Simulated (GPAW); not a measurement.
The Si K edge of atom 5 in SiS2 (I-42d), with 4 S at 2.13 Å (distorted tetrahedral, site symmetry -4), was computed in 2 ways: full core hole (charged cell) and half core hole. Program and functional: GPAW, LDA, Gaussian full width 0.9 eV up to 4 eV, rising linearly to 3.5 eV at 25 eV; cells of 6 atoms.

Each run is counted from its own lowest empty level or Fermi level and scaled to a mean of 1 over its first 20 eV.

| E (eV) | run 1 | run 2 |
| --- | --- | --- |
| -2.0 | 0.00 | 0.00 |
| -1.5 | 0.00 | 0.00 |
| -1.0 | 0.00 | 0.00 |
| -0.5 | 0.03 | 0.02 |
| 0.0 | 0.24 | 0.19 |
| 0.5 | 0.94 | 0.82 |
| 1.0 | 1.82 | 2.24 |
| 1.5 | 2.60 | 3.89 |
| 2.0 | 2.61 | 3.61 |
| 2.5 | 1.97 | 1.84 |
| 3.0 | 1.71 | 1.28 |
| 3.5 | 1.48 | 1.25 |
| 4.0 | 1.23 | 1.09 |
| 4.5 | 1.09 | 1.07 |
| 5.0 | 0.83 | 0.89 |
| 5.5 | 0.63 | 0.59 |
| 6.0 | 0.60 | 0.50 |
| 6.5 | 0.64 | 0.53 |
| 7.0 | 0.69 | 0.59 |
| 7.5 | 0.76 | 0.66 |
| 8.0 | 0.80 | 0.74 |
| 8.5 | 0.83 | 0.78 |
| 9.0 | 0.84 | 0.80 |
| 9.5 | 0.85 | 0.81 |
| 10.0 | 0.86 | 0.82 |
| 10.5 | 0.87 | 0.82 |
| 11.0 | 0.87 | 0.82 |
| 11.5 | 0.87 | 0.82 |
| 12.0 | 0.88 | 0.82 |
| 12.5 | 0.88 | 0.82 |
| 13.0 | 0.86 | 0.81 |
| 13.5 | 0.83 | 0.79 |
| 14.0 | 0.80 | 0.76 |
| 14.5 | 0.78 | 0.74 |
| 15.0 | 0.78 | 0.73 |
| 15.5 | 0.79 | 0.73 |
| 16.0 | 0.81 | 0.74 |
| 16.5 | 0.81 | 0.75 |
| 17.0 | 0.80 | 0.75 |
| 17.5 | 0.79 | 0.73 |
| 18.0 | 0.78 | 0.72 |
| 18.5 | 0.79 | 0.73 |
| 19.0 | 0.80 | 0.74 |
| 19.5 | 0.81 | 0.75 |
| 20.0 | 0.82 | 0.76 |
| 20.5 | 0.82 | 0.76 |
| 21.0 | 0.81 | 0.76 |
| 21.5 | 0.80 | 0.75 |
| 22.0 | 0.79 | 0.73 |
| 22.5 | 0.76 | 0.71 |
| 23.0 | 0.74 | 0.69 |
| 23.5 | 0.71 | 0.66 |
| 24.0 | 0.70 | 0.65 |
| 24.5 | 0.69 | 0.64 |
| 25.0 | 0.69 | 0.63 |
| 25.5 | 0.68 | 0.62 |
| 26.0 | 0.68 | 0.62 |
| 26.5 | 0.67 | 0.60 |
| 27.0 | 0.65 | 0.59 |
| 27.5 | 0.64 | 0.57 |
| 28.0 | 0.62 | 0.56 |
| 28.5 | 0.62 | 0.55 |
| 29.0 | 0.61 | 0.54 |
| 29.5 | 0.61 | 0.54 |
| 30.0 | 0.62 | 0.55 |

Question: Which run is which?

Run 1: half core hole (area from −2 to 6 eV 8.7, main maxima 1.8 eV (2.74) and 12.2 eV (0.88)). Run 2: full core hole (charged cell) (area from −2 to 6 eV 9.5, main maxima 1.7 eV (4.09) and 12.4 eV (0.82)). 

Wall times of the underlying runs (GPAW, LDA, SiS2, 6 atoms, cutoff 430 eV), all on 2 MPI ranks of Arm Neoverse V2, shared host:

| run | k-mesh | spectrum's k-mesh | empty bands | core hole | wall time |
| --- | --- | --- | --- | --- | --- |
| SCF | 5×5×5 | – | – | – | 13 s |
| core-level spectrum | 4×4×4 | 5×5×5 | 79 | FCH | 64 s |
| core-level spectrum | 4×4×4 | 5×5×5 | 79 | HCH | 64 s |

[Hosts, paths, dates, database ids (printed as entryN), source tags and the programs' standing remarks are cut or masked in the printed files.]

[Lists of maxima count a maximum above −3 eV only where it reaches 4 % of the highest in the window and stands out from its surroundings by 2 % of it (1.5 % where it reaches 55 %); shoulders and weaker maxima are passed over, and of the rest the first, up to two pre-edge ones and the few strongest are named.]
